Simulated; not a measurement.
# Collinear magnetic orders of CrBr2, part 2 of 2

Aim: find out whether CrBr2 carries moments, and which collinear order costs least.

Plane-wave spin-polarised DFT; first run at PBE with U = 3.5 eV on Cr d; each input names its own settings.

So far, largest site moment (μB): step 2 (start 1: ferro +) 3.59; step 3 (order 2, typed as antiferro q=(0,1/2,0) +−) 3.58; step 4 (run 3 (antiferro q=(1/2,1/2,0) +−)) 3.59.

## (5) Order 4, typed as antiferro q=(0,1/2,0) +−

Level of this step: PBE with U = 3.5 eV on Cr d; plane-wave spin-polarised DFT, collinear, PAW, self-consistent single point; PAW set soft_1.

An open shell under U can end in several orbital states, so this order is run again from the occupation matrices of the lowest run so far.

input.yaml

```yaml
crystal:
  lattice:
    - [3.744669, -1.831055, 0.0]
    - [7.489338, 3.66211, 0.0]
    - [-0.726847, 0.0, 6.465946]
  atoms:
    - { symbol: Cr, position: [0.0, 0.0, 0.0], spin: 3.0 }
    - { symbol: Cr, position: [0.0, 0.5, 0.0], spin: -3.0 }
    - { symbol: Br, position: [0.645774, 0.322887, 0.233228] }
    - { symbol: Br, position: [0.645774, 0.822887, 0.233228] }
    - { symbol: Br, position: [0.354226, 0.177113, 0.766772] }
    - { symbol: Br, position: [0.354226, 0.677113, 0.766772] }
magnetization:
  spin_polarized: true
kpoints:
  mp_grid: { grid: [8, 4, 4] }
hamiltonian:
  xc: pbe
  hubbard:
    occupation_matrices:
      a0_more:
        matrix:
          - [0.9935, 0.001, 0.0, -0.0001, 0.0]
          - [0.001, 0.9872, 0.0, -0.0048, 0.0]
          - [0.0, 0.0, 0.5274, 0.0, 0.2862]
          - [-0.0001, -0.0048, 0.0, 0.9905, 0.0]
          - [0.0, 0.0, 0.2862, 0.0, 0.8193]
      a0_less:
        matrix:
          - [0.033, -0.0053, 0.0, 0.0039, 0.0]
          - [-0.0053, 0.0466, 0.0, 0.0115, 0.0]
          - [0.0, 0.0, 0.1393, 0.0, -0.0671]
          - [0.0039, 0.0115, 0.0, 0.0475, 0.0]
          - [0.0, 0.0, -0.0671, 0.0, 0.072]
    sites:
      - { site: 0, l: d, u_eff: 3.5, starting_ns: [{ spin: up, occupation_matrix: a0_more }, { spin: down, occupation_matrix: a0_less }] }
      - { site: 1, l: d, u_eff: 3.5, starting_ns: [{ spin: up, occupation_matrix: a0_less }, { spin: down, occupation_matrix: a0_more }] }
    projectors: ortho-atomic
  pseudopotentials: { kind: paw, paw: { folder: soft_1 } }
scf:
  occupations: { method: fermi_dirac, width: 0.05 }
  lower_state_search: "off"
checkpoint:
  write: ground.run
  compress: false
  write_wavefunctions: false
  write_every: 100000
```

Started as:

```bash
> dft run input.yaml --threads 4 --pin off --max-ram 8192MiB --backend cpu --events-out ev --progress --plain --runs-dir out
```

Numbers of over 12 decimals in the logs are rounded to 6 here.

The log of the run:

```text
[...]
Crystal: 6 atoms, lattice volume = 177.340 Å³
Basis set: ecut = 420 eV, 3447 PW (Γ)
Bands: 38, of which v1, the nominal top of the filled ones, is band 28 counted from 1 (27 counted from 0)
Symmetry: 2 space group operations
[...]
k-points: 68 of 128
[...]
Starting moments: Σ|m| = 6 μB on 2 of 6 sites
[...]
Free energy (F): -17889.985594 eV
[...]
Internal energy: -17889.985594 eV  (E = F + TS)
E sigma→0 (E₀):  -17889.985594 eV
Fermi energy:    4.347086 eV
[...]
--- Specified on-site occupations, and those of the state reported ---
  electrons in the specified blocks: 9.3126 specified, 9.3169 found
[...]
Occupation matrices written to <dir>
[key lines of the parts left out:]
SCF converged after 11 iterations
Magnetization: 0.0000 μB (28.0000 up, 28.0000 down)
```

The job ended after 13 s (4 threads of Arm Neoverse N1, shared host; peak memory 1.1 GiB).

The run ends antiferromagnetic, with moments up to 3.58 μB, 0.641 meV an atom below the first run in free energy.

It ends on the same state as the earlier run of this order.

## (6) Run 5 (ferro +)

The same order again, its shells started from the orbital state of the lowest run.

input.yaml

```yaml
crystal:
  lattice:
    - [3.744669, -1.831055, 0.0]
    - [3.744669, 1.831055, 0.0]
    - [-0.726847, 0.0, 6.465946]
  atoms:
    - { symbol: Cr, position: [0.0, 0.0, 0.0], spin: 3.0 }
    - { symbol: Br, position: [0.645774, 0.645774, 0.233228] }
    - { symbol: Br, position: [0.354226, 0.354226, 0.766772] }
magnetization:
  spin_polarized: true
kpoints:
  mp_grid: { grid: [8, 8, 4] }
hamiltonian:
  xc: pbe
  hubbard:
    occupation_matrices:
      a0_more:
        matrix:
          - [0.9935, 0.001, 0.0, -0.0001, 0.0]
          - [0.001, 0.9872, 0.0, -0.0048, 0.0]
          - [0.0, 0.0, 0.5274, 0.0, 0.2862]
          - [-0.0001, -0.0048, 0.0, 0.9905, 0.0]
          - [0.0, 0.0, 0.2862, 0.0, 0.8193]
      a0_less:
        matrix:
          - [0.033, -0.0053, 0.0, 0.0039, 0.0]
          - [-0.0053, 0.0466, 0.0, 0.0115, 0.0]
          - [0.0, 0.0, 0.1393, 0.0, -0.0671]
          - [0.0039, 0.0115, 0.0, 0.0475, 0.0]
          - [0.0, 0.0, -0.0671, 0.0, 0.072]
    sites:
      - { site: 0, l: d, u_eff: 3.5, starting_ns: [{ spin: up, occupation_matrix: a0_more }, { spin: down, occupation_matrix: a0_less }] }
    projectors: ortho-atomic
  pseudopotentials: { kind: paw, paw: { folder: soft_1 } }
scf:
  occupations: { method: fermi_dirac, width: 0.05 }
  lower_state_search: "off"
checkpoint:
  write: ground.run
  compress: false
  write_wavefunctions: false
  write_every: 100000
```

The log of the run:

```text
[...]
Crystal: 3 atoms, lattice volume = 88.670 Å³
Basis set: ecut = 420 eV, 1723 PW (Γ)
Bands: 20, of which v1, the nominal top of the filled ones, is band 14 counted from 1 (13 counted from 0)
Symmetry: 4 space group operations
[...]
k-points: 78 of 256
[...]
Starting moments: Σ|m| = 3 μB on 1 of 3 sites
[...]
Per-site moments (μB) at R_I (Å): [(3.590865, 1.049847), (-0.051011, 1.049847), (-0.051011, 1.049847)]
Free energy (F): -8944.990874 eV
[...]
Internal energy: -8944.990874 eV  (E = F + TS)
E sigma→0 (E₀):  -8944.990874 eV
Fermi energy:    4.440430 eV
[...]
--- Specified on-site occupations, and those of the state reported ---
  electrons in the specified blocks: 4.6563 specified, 4.6544 found
[...]
Occupation matrices written to <dir>
[key lines of the parts left out:]
SCF converged after 11 iterations
Magnetization: 4.0000 μB (16.0000 up, 12.0000 down)
```

It took 7 s on 4 threads; peak memory 0.61 GiB; 26 s of CPU time.

The run ends ferromagnetic, with moments up to 3.59 μB.

It ends on the same state as the earlier run of this order.

## (7) The states side by side

Lowest of the starts tried; no proof of the ground state. Ranking, by row:

```
               typed order        final state  order kept  energy over the lowest (meV an atom)  energy (meV a magnetic atom)  largest moment (μB)  net moment (μB a cell)  atoms
antiferro q=(1/2,1/2,0) +-  antiferromagnetic         yes                                     0                             0                3.586                       0      6
  antiferro q=(0,1/2,0) +-  antiferromagnetic         yes                                 1.209                         3.627                3.578                       0      6
                   ferro +      ferromagnetic         yes                                  1.85                          5.55                3.591                       4      3
```

## (8) Against a Heisenberg model

Couplings from a run on the lowest state (constrained moments), the nearest shells, then any above a tenth of the largest J:

```
 pair  distance (Å)  mean J (meV)  range within the shell (meV)
Cr–Cr          3.66         0.462                             0
Cr–Cr          4.17        -0.844                             0
Cr–Cr          6.51        2.2e-4                             0
Cr–Cr          6.65      -0.00532                             0
Cr–Cr          7.32        -0.340                             0
Cr–Cr          7.37        0.0173                             0
Cr–Cr          7.47       0.00693                             0
Cr–Cr          7.49      -0.00952                             0
```

With E = −Σ J e·e over ordered pairs, summed pair by pair out to 11.61 Å, the orders cost (meV a magnetic atom):

```
               typed order  self-consistent  from the couplings
antiferro q=(1/2,1/2,0) +-              0.0                 0.0
  antiferro q=(0,1/2,0) +-              3.6                 5.2
                   ferro +              5.5                 6.8
```

## (9) Outcome

| Quantity | Value |
| --- | --- |
| lowest state found | antiferromagnetic (typed antiferro q=(1/2,1/2,0) +−) |
| largest site moment in that state | 3.59 μB |
| net moment a cell in that state | 0 μB |
| next state | antiferromagnetic, 3.63 meV a magnetic atom higher |

What this shows: Of the runs that finished, the antiferromagnetic state from the start «antiferro q=(1/2,1/2,0) +−» lies lowest, with moments up to 3.59 μB, 3.6 meV a magnetic atom below the next, another antiferromagnetic state. The moments on Cr change by no more than 1 % between the orders, so they keep their size. The couplings rank the orders as the self-consistent runs do; the largest miss is 1.58 meV, on an order at 3.63 meV.

What this leaves open: Only 3 distinct end states were reached, which is no proof of the ground state: further patterns and wavevectors are not in the ranking. The cell is a computed entry of a database, at its computed volume; whether it is the phase that this substance takes at low temperature was not checked, so the results belong to this structure alone. The program's own search for lower states was off in the run that this rests on.

[Logs and program files are shortened in this print: banners, set-up blocks, solver, clock and traceback lines can be left out without a mark of their own.]

[Logs are printed without paths, hosts, clocks, repeated set-up lines and the standing remarks that a program may print on its own settings, such as how far it seeks lower states.]

[Hosts, paths, dates, database ids (printed as entryN), source tags and the programs' standing remarks are cut or masked in the printed files.]

[Where a cell is said to come from a database of computed structures, the database is the Materials Project.]
